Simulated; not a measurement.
# Lu_Al (+1) in a 80-atom cell of Al2O3 (R-3c), part 2 of 2

Wanted: the geometry of Lu_Al at charge +1 in Al2O3 (R-3c), and the states that it brings. We take a cell of 80 host atoms with 1 Al taken out and 1 Lu put in.

Plane-wave PAW DFT, PBEsol; relaxation and single points of a defect supercell at fixed charge in a uniform background.

So far: Starting point; Relaxation, PBEsol.

### Step 3. Single point

Level of this step: plane-wave PAW DFT, PBEsol; single point of a charged defect supercell on the structure relaxed with PBEsol; PAW set soft_1.

The relaxed structure is kept and the sampling changed to a 2×2×2 shifted mesh. This run also reports how far each state near the gap is spread, and the spin density at the nuclei.

The sampling is now a 2×2×2 shifted mesh.

qp1_M1.point/input.yaml

```yaml
crystal:
  checkpoint: "../qp1_M1.relax.run"
  host: checkpoint
total_charge: 1
basis:
  ecutwfc: 420
  xc_grid: 2
hamiltonian:
  xc: pbesol
  pseudopotentials: { kind: paw, paw: { folder: soft_1 }, xc_functional: pbe }
kpoints:
  mp_grid: { grid: [2, 2, 2], shift: [0.5, 0.5, 0.5] }
magnetization:
  spin_polarized: true
  initial_magnetization: 1
  spin_locking: { lock_magnetization: hard }
scf:
  occupations: { method: fermi_dirac, width: 0.01 }
  max_iter: 60
output:
  forces: true
  eigenvalues: true
  charged_corrections:
    epsilon: [3.29, 3.29, 3.26]
    static_epsilon: [9.66, 9.66, 11.75]
    defect_position: [0.426023, 0.426023, 0.426023]
  eigenstates: { localisation: true }
  populations: true
  efg: {}
checkpoint:
  read: "../qp1_M1.relax.run"
  write: "../qp1_M1.point.run"
  compress: false
  write_wavefunctions: false
  write_every: 100000
```

The run is started by

```sh
dft run input.yaml --threads 4 --pin off --max-ram 7536MiB --backend cpu --events-out ev --progress --plain --runs-dir out
```

Numbers of over 12 decimals in the logs are rounded to 6 here.

Log:

```text
[...]
crystal.checkpoint: the structure is that of <dir>, a `relax` run, at its step 6: its result, under pbesol at a charge of 1 e; 80 atoms read, 0 with a starting moment; crystal.structure_sha256 for this input is
Lu: projections on atomic orbitals take those of the free atom [Kr 4d10] 4f14 5s2 5p6 5d1 6s2, of charge +0.00 (hamiltonian.pseudopotentials.projection_atoms); the dataset's partial waves leave at most 4.6e-5 of an orbital's norm unspanned inside its sphere
Lu: output.efg is read without spin–orbit coupling, which moves field gradients at and beside such atoms by some per cent and up to a factor of two; PAW files take it under magnetization.noncollinear and magnetization.spin_orbit
[...]
Crystal: 80 atoms, lattice volume = 684.717 Å³
Basis set: ecut = 420 eV, 13355 PW (Γ), exchange–correlation on 144×144×144 points (8 copies of the dense FFT grid, shifted against one another)
Bands: 283, of which v1, the nominal top of the filled ones, is band 203 counted from 1 (202 counted from 0)
Symmetry: 1 space group operations
[...]
k-points: 4 of 8 (time reversal used)
[...]
Stability of the state it starts from, as read at its close in the collinear treatment: not read negative (Ritz values of 1 − χ₀K, real part plus size of imaginary part, from 1.1 to 1.2, by its mixing steps under no symmetry); [...]
Starting moments: Σ|m| = 1 μB on 80 of 80 sites; this step starts from the density that it was given
[...]
iter 1 solved again at ethr=1.15e-6 eV; its pass at ethr=3.10e-3 eV (dr2=4.68e-3 eV) is discarded
[...]
SCF iter  12: F=-57926.188320 eV  HF=-57926.188320 eV  |F-HF|=1.47e-9  |Δ(HF+E_count)|=   2.27e-9  Δρ=4.33e-7 (↑1.57e-7 ↓4.33e-7)  dr2=2.20e-9  dr2_m=2.01e-10  M=1.000 μB ∫|m|=1.070 μB  ethr=5.39e-12  ⟨swp⟩=3.0  Hψ=4376  notcnv=0
SCF 1 converged in 12 iterations: F = -57926.188320 eV  dr2 = 2.20e-9
[...]
SCF converged after 12 iterations
[...]
Magnetization: 1.0000 μB (203.0000 up, 202.0000 down)
Absolute magnetization: 1.0723 μB (∫|ρ↑−ρ↓|, with the PAW one-centre terms)
[...]
Per-site moments (μB) at R_I (Å): [(-0.0004538, 0.764252), (0.079357, 0.840390), (-7.278459385419623e-5, 0.768013), [... 77 left out ...]
Free energy (F): -57926.188320 eV
[...]
Internal energy: -57926.182316 eV  (E = F + TS)
E sigma→0 (E₀):  -57926.185318 eV
Entropy (-TS):   -0.006005 eV (-0.075 meV/atom)
Fermi energy:    8.024607 (↑ 11.131398, ↓ 8.024564) eV
[...]
--- Forces (eV/Å), atoms counted from 1 ---
  atom   1  Al     0.00095904     0.00042675     0.07084785
  atom   2  Lu     0.00153950     0.00207336    -0.01703055
  [... 15 atoms left out ...]
  atom  18  O     -0.00848465    -0.02822466     0.00728849
  [... 1 atom left out ...]
  atom  20  O     -0.01628092     0.00751364    -0.01659169
  [... 4 atoms left out ...]
  atom  25  O     -0.01956138     0.02172401     0.00704473
  atom  26  O      0.01689603     0.00883584    -0.01708481
  [... 20 atoms left out ...]
  atom  47  O      0.02823673     0.00644542     0.00802351
  [... 1 atom left out ...]
  atom  49  O     -0.00246311    -0.01790448    -0.01644494
  [... 3 atoms left out ...]
  atom  53  Al     0.00193188    -0.00688984     0.00277566
  [... 9 atoms left out ...]
  atom  63  Al     0.00614494     0.00427521     0.00386617
  [... 17 atoms left out ...]
  max |Σ_I F_I| component: 1.90e-5 eV/Å
--- PAW observables at the nuclei: V_zz in 10²¹ V/m², potentials from the cell's mean, atoms counted from 1 ---
  atom   1  Al V_zz =    +0.869048   η = 0.0011   by run symmetry: allowed
            electrostatic potential = -1231.958832 V   contact ρ = 10081.702023 e/Å³   contact ρ_s (e/Å³): all electrons -0.023070, valence -0.023533
  atom   2  Lu V_zz =   +21.212908   η = 0.0028   by run symmetry: allowed
[...]
atom  18  O  V_zz =    -3.362564   η = 0.6589   by run symmetry: allowed
[...]
atom  20  O  V_zz =    +3.061940   η = 0.6734   by run symmetry: allowed
[...]
atom  25  O  V_zz =    -3.353875   η = 0.6594   by run symmetry: allowed
[...]
atom  26  O  V_zz =    +3.056223   η = 0.6679   by run symmetry: allowed
[...]
atom  47  O  V_zz =    -3.363603   η = 0.6590   by run symmetry: allowed
[...]
atom  49  O  V_zz =    +3.050970   η = 0.6646   by run symmetry: allowed
[...]
atom  53  Al V_zz =    -0.667569   η = 0.5598   by run symmetry: allowed
[...]
atom  63  Al V_zz =    -0.668710   η = 0.5580   by run symmetry: allowed
[...]
F Makov-Payne    = n/a  (the rows are of the electrons' constant alone; dft place-levels tells what screens the charge)
[...]
--- Band table (eV; the first three rows and the last of 8) ---
[...]
[... further k-points left out ...]
--- Löwdin populations: 80 sites ---
  site symbol       q [e]    m [muB]
     0     Al      1.7352    -0.0031
     1     Lu     24.0112     0.0602
  [... 15 atoms left out ...]
    17      O      6.6931     0.0738
  [... 1 atom left out ...]
    19      O      6.6736     0.0753
  [... 4 atoms left out ...]
    24      O      6.6929     0.0742
    25      O      6.6733     0.0759
  [... 20 atoms left out ...]
    46      O      6.6932     0.0736
  [... 1 atom left out ...]
    48      O      6.6731     0.0763
  [... 3 atoms left out ...]
    52     Al      1.7360    -0.0036
  [... 9 atoms left out ...]
    62     Al      1.7360    -0.0036
  [... 17 atoms left out ...]
  spilling = 0.007333 (of n_electrons = 405.000000)
```

Elapsed: 2.6 min, on 4 threads of Arm Neoverse V2, shared host; peak memory 4.2 GiB.

Under PBEsol at a 2×2×2 shifted mesh the largest force component on this structure is 0.07 eV/Å.

States next to the filling edge at the first k-point, on the run's own zero (eigenstates.tsv). The participation number counts the atoms that a state is spread over, of 80; bands count from 0.

```
spin  band  energy (eV)  occupation  participation  largest share on  share
down   195        7.636        1.00           42.3               O19   0.04
down   196        7.678        1.00           28.8               O67   0.08
down   197        7.689        1.00           33.7               O29   0.06
down   198        7.740        1.00           44.0               O59   0.04
down   199        7.828        1.00           45.2                O6   0.04
down   200        7.908        1.00           19.9               Lu2   0.11
down   201        8.043        0.13           25.2               Lu2   0.08
down   202        8.082        0.00           22.0               Lu2   0.08
down   203       14.306        0.00           76.7               Lu2   0.03
down   204       15.235        0.00            4.5               Lu2   0.45
down   205       15.258        0.00            3.8               Lu2   0.49
  up   197        7.658        1.00           29.1               O67   0.07
  up   198        7.699        1.00           43.2               O59   0.04
  up   199        7.797        1.00           43.1                O9   0.04
  up   200        7.813        1.00           24.1               Lu2   0.10
  up   201        7.943        1.00           34.7               Lu2   0.06
  up   202        7.966        1.00           27.0               Lu2   0.07
  up   203       14.295        0.00           76.7               Lu2   0.03
  up   204       15.226        0.00            4.5               Lu2   0.45
  up   205       15.248        0.00            3.8               Lu2   0.49
  up   206       15.258        0.00            3.8               Lu2   0.49
  up   207       15.804        0.00           77.9               O16   0.02
```

Valence electrons by atom (Löwdin), nearest atoms first, with the excess over far atoms of the same element, which can also hold differences between inequivalent host sites (the log counts sites from 0):

```csv
atom,distance from the centre (Å),electrons,excess
Lu2,0.19,24.011,-
O47,2.07,6.693,-0.073
O18,2.07,6.693,-0.073
O25,2.07,6.693,-0.073
O49,2.11,6.673,-0.093
O26,2.11,6.673,-0.093
O20,2.11,6.674,-0.093
Al1,2.68,1.735,0.001
```

The largest moments in the atoms' spheres: Lu2 0.08, O49 0.06, O26 0.06, O20 0.06, O25 0.06, O18 0.06 μB.

Contact couplings A = (2/3) μ0 ge μB gN μN ρs / (2S h), for each element's most abundant magnetic isotope:

```
atom  isotope  distance from the centre (Å)  contact spin density (e/Å³)  A (MHz)
 Lu2    175Lu                          0.19                       -0.273    -20.6
Al71     27Al                          5.77                      -0.0538     -9.3
Al53     27Al                          2.88                      -0.0321     -5.5
Al33     27Al                          2.88                      -0.0320     -5.5
Al63     27Al                          2.88                      -0.0320     -5.5
Al24     27Al                          3.53                      -0.0237     -4.1
Al44     27Al                          3.52                      -0.0236     -4.1
Al14     27Al                          3.53                      -0.0236     -4.1
 Al1     27Al                          2.68                      -0.0231     -4.0
Al54     27Al                          3.54                      -0.0211     -3.6
```

From the caveats of place-levels on the PBEsol run of this state at a 2×2×2 shifted mesh, each cut to its opening words:

- charge +1 (1 μB): it parts from the run at its places by a charge that spreads by about 2.1 Å along one vector (1.4 Å or more is wide), by its potential at epsilon [3.29, 3.29, [...]
- charge +1 (1 μB): a band-filling correction moves a carrier to the host's band edge, which changes its energy by -0.010 eV
- charge +1 (1 μB): its alignment with the host at atomic sites is doubtful: the mean over the far sites moves by -0.0572 eV from their farther parts to their nearer, more than [...]
- charge +1 (1 μB): its displacements don't fall off away from the defect: farther atoms stand 0.012 Å off the host's places

### Step 4. Outcome

- charge: +1
- total moment: 1.00 μB, locked in the input
- energy gained in the first finished relaxation of this state as set up: 5.53 eV, from the randomly displaced start
- largest displacement from the ideal sites: 0.26 Å
- neighbours of Lu2: O 2.04, O 2.04, O 2.04, O 2.20, O 2.20, O 2.20 Å
- move of Lu2 off its site: 0.20 Å
- states at the filling edge: filled in part
- largest moment in an atom's sphere: 0.08 μB on Lu2

At charge +1 the cell relaxes by 5.53 eV from its start (a figure that depends in part on that start) in its first finished relaxation; after the last one (PBEsol) atoms stand up to 0.26 Å from the ideal sites. place-levels (PBEsol) holds charge +1 at 1 μB, and puts (+1/0) at 0.00 eV (with band filling) above the valence top, with a gap of 6.04 eV. The energy fell by 5.527 eV from the randomly displaced start; against the sites as typed, O49 ends farthest off, by 0.26 Å, once the mean shift is taken out. Against a neutral run at the same places, place-levels reads the difference in charge as wide (2.09 Å where it is widest against the cell, wide from 1.36 Å); the carrier so read can be that of either run. Under PBEsol at a 2×2×2 shifted mesh, some levels at the filling edge are filled in part, under a smearing of 0.01 eV. Under PBEsol at a 2×2×2 shifted mesh, the place-levels run that reads this state adds a band-filling term of -0.01 eV, which it does where it finds carriers beyond a band edge of the host. Under PBEsol the spin or a carrier reads as spread out; as far as it is, those hyperfine couplings shrink as the cell grows and aren't those of a centre alone. Keep in mind: PBEsol makes the gap too small and tends to spread out bound carriers; spin–orbit coupling, which can matter with heavy atoms, is left out.

[Logs are printed without paths, hosts, clocks, repeated set-up lines and the standing remarks that a program may print on its own settings, such as how far it seeks lower states.]

[Hosts, paths, dates, database ids (printed as entryN), source tags and the programs' standing remarks are cut or masked in the printed files.]

[A defect's name tells the site on which it was built; relaxed atoms can leave that site.]

[For some hosts the program warned that the k-mesh of the response run may be too coarse for force constants and the static dielectric constant; such warnings are not shown here.]
